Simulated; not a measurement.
# EuP (Fm-3m): relaxing the cell for a phonon run, part 2 of 2

Task: relax EuP (Fm-3m) tightly.

DFT PBEsol+U, scalar-relativistic, plane waves, PAW.

So far. Step 5 (The orders compared): The start carried on is the antiferromagnetic, q = (0.5, 0.5, 0.5) one. Step 6 (Probe on a coarse mesh): The coarse mesh shows no gap and a pressure of -0.8 GPa.

## (7) Bringing the structure to rest

Harmonic phonons are second derivatives at a point where the forces vanish, and they are wanted at zero stress, so atoms and cell are relaxed first.

Contents of input.yaml:

```yaml
crystal:
  lattice:
    - [2.9580733393, 0.0, -2.9580733393]
    - [2.9580733393, -2.9580733393, 0.0]
    - [-2.9580733393, -2.9580733393, -5.9161466786]
  atoms:
    - { symbol: Eu, position: [0.0, 0.5, 0.5], spin: -7.42 }
    - { symbol: Eu, position: [0.0, 0.0, 0.0], spin: 7.42 }
    - { symbol: P, position: [0.5, 0.25, 0.75] }
    - { symbol: P, position: [0.5, 0.75, 0.25] }
kpoints:
  mp_grid: { grid: [12, 12, 12] }
hamiltonian:
  xc: pbesol
  hubbard: { sites: [{ species: Eu, l: f, u_eff: 6.0 }] }
scf:
  occupations: { method: gaussian, width: 0.1 }
output:
  forces: true
  stress: true
  eigenvalues: true
  populations: true
magnetization:
  spin_polarized: true
relax:
  adjacent_minimum: "off"
  f_tol: 0.005
  max_steps: 80
  cell: { stress_tol: 0.05 }
```

The run is started by

```
> dft run input.yaml --threads 8 --pin off --max-ram 14336MiB --backend cpu --events-out ev --progress --plain --runs-dir out
```

Numbers of over 12 decimals in the logs are rounded to 6 here.

What it wrote:

```text
[...]
Crystal: 4 atoms, lattice volume = 103.535 Å³
Basis set: ecut = 420 eV, 1973 PW (Γ), exchange–correlation on 60×60×100 points (8 copies of the dense FFT grid, shifted against one another)
Bands: 36, of which v1, the nominal top of the filled ones, is band 22 counted from 1 (21 counted from 0)
Symmetry: 12 space group operations
[...]
k-points: 189 of 1728
[...]
Starting moments: Σ|m| = 14.84 μB on 2 of 4 sites
[...]
SCF iter   1: F=—  HF=-18807.861602 eV  |F-HF|=—  |Δ(HF+E_count)|=         —  Δρ=2.39e-1 (↑2.39e-1 ↓2.39e-1)  dr2=4.23e0  dr2_m=5.30e1  M=0.000 μB ∫|m|=14.782 μB  β_m=1.00  ethr=3.10e-3  ⟨swp⟩=6.0  Hψ=31072  notcnv=0  defer=72
[...]
SCF iter  18: F=-18811.778414 eV  HF=-18811.778414 eV  |F-HF|=5.02e-10  |Δ(HF+E_count)|=  6.37e-10  Δρ=3.87e-7 (↑3.87e-7 ↓3.87e-7)  dr2=3.50e-10  dr2_m=2.70e-11  M=0.000 μB ∫|m|=14.071 μB  ethr=5.38e-11  ⟨swp⟩=2.1  Hψ=18806  notcnv=0
SCF 1 converged in 18 iterations: F = -18811.778414 eV  dr2 = 3.50e-10
[...]
relax step   1: F+E_penalty+E_count = -18811.77841434 eV  Δ(F+E_penalty+E_count) = +0.000e0 eV  max|allowed force component| = 3.155e-30 eV/Å  Δτ_max = 0.0000 Å  P = -0.791 GPa  Ω = 103.535 Å³  (18 SCF iters, dr2 threshold 1.00e-7 eV, accepted)
Crystal: 4 atoms, lattice volume = 101.113 Å³
Basis set: ecut = 420 eV, 1937 PW (Γ), exchange–correlation on 60×60×100 points (8 copies of the dense FFT grid, shifted against one another)
[...]
Starting moments: Σ|m| = 14.84 μB on 2 of 4 sites; this step starts from the density that it was given
[...]
SCF iter   8: F=-18811.783069 eV  HF=-18811.783069 eV  |F-HF|=4.73e-8  |Δ(HF+E_count)|=   1.11e-8  Δρ=4.76e-6 (↑4.76e-6 ↓4.76e-6)  dr2=4.55e-8  dr2_m=1.00e-8  M=0.000 μB ∫|m|=14.060 μB  ethr=2.92e-10  ⟨swp⟩=3.0  Hψ=20272  notcnv=0
SCF 2 converged in 8 iterations: F = -18811.783069 eV  dr2 = 4.55e-8
relax step   2: F+E_penalty+E_count = -18811.78306902 eV  Δ(F+E_penalty+E_count) = -4.655e-3 eV  max|allowed force component| = 3.180e-30 eV/Å  Δτ_max = 0.0000 Å  P = +0.424 GPa  Ω = 101.113 Å³  energy of the carried Pulay correction = +9.782e-4 eV  (8 SCF iters, dr2 threshold 4.00e-7 eV, accepted)
Crystal: 4 atoms, lattice volume = 101.901 Å³
Basis set: ecut = 420 eV, 1943 PW (Γ), exchange–correlation on 60×60×100 points (8 copies of the dense FFT grid, shifted against one another)
[...]
SCF iter   5: F=-18811.783954 eV  HF=-18811.783954 eV  |F-HF|=4.21e-8  |Δ(HF+E_count)|=   1.60e-7  Δρ=1.03e-5 (↑1.03e-5 ↓1.03e-5)  dr2=2.78e-7  dr2_m=4.12e-8  M=0.000 μB ∫|m|=14.066 μB  ethr=9.09e-10  ⟨swp⟩=16.8  Hψ=62761  notcnv=0
SCF 3 converged in 5 iterations: F = -18811.783954 eV  dr2 = 2.78e-7
relax step   3: F+E_penalty+E_count = -18811.78395382 eV  Δ(F+E_penalty+E_count) = -8.848e-4 eV  max|allowed force component| = 8.623e-29 eV/Å  Δτ_max = 0.0000 Å  P = +0.012 GPa  Ω = 101.901 Å³  energy of the carried Pulay correction = +6.578e-4 eV  (5 SCF iters, dr2 threshold 4.00e-7 eV, accepted)
[...]
relax step   4: F+E_penalty+E_count = -18811.78402142 eV  Δ(F+E_penalty+E_count) = -6.761e-5 eV  max|allowed force component| = 1.119e-29 eV/Å  Δτ_max = 0.0000 Å  P = -0.011 GPa  Ω = 101.938 Å³  energy of the carried Pulay correction = +6.430e-4 eV  (6 SCF iters, dr2 threshold 1.52e-8 eV, accepted)
[...]
SCF iter   6: F=-18811.783393 eV  HF=-18811.783393 eV  |F-HF|=3.64e-12  |Δ(HF+E_count)|=  5.46e-11  Δρ=9.93e-8 (↑9.93e-8 ↓9.93e-8)  dr2=3.54e-11  dr2_m=3.02e-12  M=0.000 μB ∫|m|=14.068 μB  ethr=1.00e-12  ⟨swp⟩=10.5  Hψ=40556  notcnv=0
SCF 5 converged in 6 iterations: F = -18811.783393 eV  dr2 = 3.54e-11
relax step   5: F+E_penalty+E_count = -18811.78339329 eV  Δ(F+E_penalty+E_count) = +6.281e-4 eV  max|allowed force component| = 8.034e-30 eV/Å  Δτ_max = 0.0000 Å  P = -0.013 GPa  Ω = 101.938 Å³  stress off target by 2.59e-2 GPa  SCF on the basis re-selected at this cell (its energy is not comparable with the rows above)  (6 SCF iters)
basis re-selected at this cell: Δ(F+E_penalty+E_count) = +6.281e-4 eV, ΔP = -0.002 GPa vs the last step (what re-selecting the basis moved, of the pressure what is left beyond the Pulay correction that the steps carried, after the strain that the cell walked since its last selection, with what the two solves' SCF thresholds leave and, on support functions, any second-order correction that the steps lacked; it is no m [...]
SCF converged after 6 iterations
Magnetization: 0.0000 μB (22.0000 up, 22.0000 down)
Absolute magnetization: 14.0697 μB (∫|ρ↑−ρ↓|, with the PAW one-centre terms)
[...]
Per-site moments (μB) at R_I (Å): [(-6.736627, 1.213942), (6.736627, 1.213942), (3.824758758843965e-17, 1.213942), (-6.0346531091498846e-18, 1.213942)]
Free energy (F): -18811.783393 eV
[...]
Internal energy: -18811.763528 eV  (E = F + TS)
E sigma→0 (E₀):  -18811.773461 eV
Entropy (-TS):   -0.019865 eV (-4.966 meV/atom)
Fermi energy:    8.785787 eV
[...]
--- Stress (GPa, compression-positive) ---
       -0.013319       0.012549       0.012549
        0.012549      -0.013319       0.012549
        0.012549       0.012549      -0.013319
  P = ⅓ Tr σ = -0.0133 GPa (-0.133 kbar)
--- Band table (eV; the first three rows and the last of 378) ---
  k-point 0 ↑: bands = [... 18 lower, 7.8339, 7.8339, 9.9962, 10.0573, 10.0573, 11.7872, 11.9053, 11.9053, ... 10 higher]
  k-point 1 ↑: bands = [... 18 lower, 7.8673, 7.8673, 9.8660, 9.9857, 9.9857, 11.8384, 11.9441, 11.9441, ... 10 higher]
  k-point 2 ↑: bands = [... 18 lower, 7.9530, 7.9530, 9.5475, 9.8014, 9.8014, 11.9374, 12.0473, 12.0473, ... 10 higher]
  k-point 188 ↓: bands = [... 18 lower, 7.8101, 7.8970, 7.9650, 8.2163, 8.2523, 12.7010, 12.7268, 13.6501, ... 10 higher]
Occupation matrices written to <dir>
--- Relaxed structure (4 steps of the walk, 4 accepted, 1 SCFs on fresh bases) ---
  F+E_penalty+E_count = -18811.78339329 eV   max|allowed force component| = 8.034e-30 eV/Å   (the final SCF, on the basis selected at the relaxed cell)
  cell:  # Å, volume = 101.9375 Å³
    - [2.930256, 0.0, -2.930256]
    - [2.930256, -2.930256, -3.469446951953614e-18]
    - [-2.980573, -2.980573, -5.910829]
  atoms:
    - { symbol: Eu, position: [-1.1102230246251565e-16, 0.500000, 0.5] }
    - { symbol: Eu, position: [-1.1102230246251565e-16, 0.0, 0.0] }
    - { symbol: P, position: [0.500000, 0.250000, 0.75] }
    - { symbol: P, position: [0.500000, 0.750000, 0.25] }
--- Löwdin populations: 4 sites ---
  site symbol       q [e]    m [muB]
     0     Eu     16.9723    -6.9990
     1     Eu     16.9723     6.9990
     2      P      5.0007    -0.0000
     3      P      5.0007    -0.0000
  spilling = 0.001226 (of n_electrons = 44.000000)
```

Run time: 37 s. Hardware: 8 threads of Arm Neoverse V2, shared host; peak memory 1.6 GiB.

Step by step:

```tsv
step	energy less that of the first step (eV)	largest force component (eV/Å)	pressure (GPa)	volume (Å³)
1	0.0000	0.0000	-0.79	103.53
2	-0.0047	0.0000	0.42	101.11
3	-0.0055	0.0000	0.01	101.90
4	-0.0056	0.0000	-0.01	101.94
5*	-0.0050	0.0000	-0.01	101.94
```

Relaxation steps marked * repeat the geometry before them on a plane-wave basis chosen anew for their cell, so energy and pressure can jump there.

Forces are held to the 12 operations that the run works with; a distortion that breaks them can't arise in this run.

```tsv
cell as run	before	after	change
a (Å)	4.183	4.144	-0.9 %
b (Å)	4.183	4.144	-0.9 %
c (Å)	7.246	7.260	+0.2 %
β (°)	73.22	73.42	+0.3 %
volume (Å³/atom)	25.88	25.48	-1.5 %
```

Final coordinates:

```xyz
4
Lattice="2.9303 0.0000 -2.9303 2.9303 -2.9303 0.0000 -2.9806 -2.9806 -5.9108" Properties=species:S:1:pos:R:3 pbc="T T T"
Eu   -0.0252   -2.9554   -2.9554
Eu    0.0000    0.0000    0.0000
P    -0.0377   -2.9680   -5.8982
P     2.9177   -2.9428   -2.9428
```

Numbers from this step:

```
absolute magnetization : 14.07 μB
site moments           : -6.737, 6.737, 3.82e-17, -6.03e-18 μB
pressure               : -0.01332 GPa
volume per atom        : 25.48 Å³
```

In this step the volume went from 25.88 to 25.48 Å³/atom.

## (8) Relaxing to small forces for the phonons

Phonons need a cell at rest on their own settings, so the relaxation is repeated with tight tolerances on forces and stress on the k mesh and occupations of the first response run.

input.yaml, the sections that differ from step 7:

```yaml
crystal:
  lattice:
    - [2.9302559621, 0.0, -2.9302559621]
    - [2.9302559621, -2.9302559621, 0.0]
    - [-2.9805726459, -2.9805726459, -5.910828608]
  atoms:
    - { symbol: Eu, position: [0.0, 0.5, 0.5], spin: -7.41 }
    - { symbol: Eu, position: [0.0, 0.0, 0.0], spin: 7.41 }
    - { symbol: P, position: [0.5, 0.25, 0.75] }
    - { symbol: P, position: [0.5, 0.75, 0.25] }
scf:
  occupations: { method: gaussian, width: 0.15 }
relax:
  adjacent_minimum: "off"
  f_tol: 0.001
  max_steps: 60
  cell: { stress_tol: 0.01 }
# kpoints, hamiltonian, output, magnetization: as in step 7
```

What it wrote:

```text
[...]
Crystal: 4 atoms, lattice volume = 101.938 Å³
Basis set: ecut = 420 eV, 1937 PW (Γ), exchange–correlation on 60×60×100 points (8 copies of the dense FFT grid, shifted against one another)
Bands: 36, of which v1, the nominal top of the filled ones, is band 22 counted from 1 (21 counted from 0)
Symmetry: 12 space group operations
[...]
- { symbol: Eu, position: [0.0, 0.0, 0.0] }
    - { symbol: P, position: [0.500000, 0.250000, 0.750000] }
    - { symbol: P, position: [0.500000, 0.750000, 0.25] }
--- Löwdin populations: 4 sites ---
  site symbol       q [e]    m [muB]
     0     Eu     16.9717    -6.9992
     1     Eu     16.9717     6.9992
     2      P      5.0013     0.0000
     3      P      5.0013     0.0000
  spilling = 0.001227 (of n_electrons = 44.000000)
[key lines of the parts left out:]
SCF converged after 7 iterations
Magnetization: 0.0000 μB (22.0000 up, 22.0000 down)
Free energy (F): -18811.795717 eV
Fermi energy:    8.781788 eV
P = ⅓ Tr σ = 0.0022 GPa (0.022 kbar)
```

Wall time 17 s (8 threads); peak memory 1.6 GiB; 2.1 min of CPU time.

Little changed from the start: no atom moved by 0.005 Å and no cell edge by 0.1 %.

Numbers from this step:

- site moments: -6.736, 6.736, 1.19e-16, 1.78e-17 μB
- pressure: 0.002176 GPa

The forces vanish by symmetry and the pressure is 0.002 GPa, within the tolerances set. The cell now holds 25.48 Å³/atom. Within 0.01 Å the structure now has space group R-3m, not the Fm-3m of the start.

## (9) Outcome

| Property | Result |
| --- | --- |
| space group after relaxation (within 0.01 Å) | R-3m |
| lattice constant a | 4.144 Å |
| lattice constant b | 4.144 Å |
| lattice constant c | 10.281 Å |
| volume per atom | 25.5 Å³ |

What this shows: The forces vanish by symmetry and the pressure is 0.002 GPa, within the tolerances set. The cell now holds 25.48 Å³/atom. Within 0.01 Å the structure now has space group R-3m, not the Fm-3m of the start. The relaxation keeps the symmetry of its start, so it says nothing on stability against lower symmetry. The magnetic order is imposed (antiferromagnetic, q = (0.5, 0.5, 0.5), in the reciprocal basis of the primitive cell) and the runs use its cell of 4 atoms, a multiple of the chemical cell, so that Γ here also holds zone-boundary modes of the chemical cell; it can lower the symmetry of the database entry. The magnetic state is the one that the run reached from its starting moments; a lower one was not ruled out. Spin-orbit coupling is left out, which can matter for the heavy elements here.

[Logs are printed without paths, hosts, clocks, repeated set-up lines and the standing remarks that a program may print on its own settings, such as how far it seeks lower states.]

[Hosts, paths, dates, database ids (printed as entryN), source tags and the programs' standing remarks are cut or masked in the printed files.]
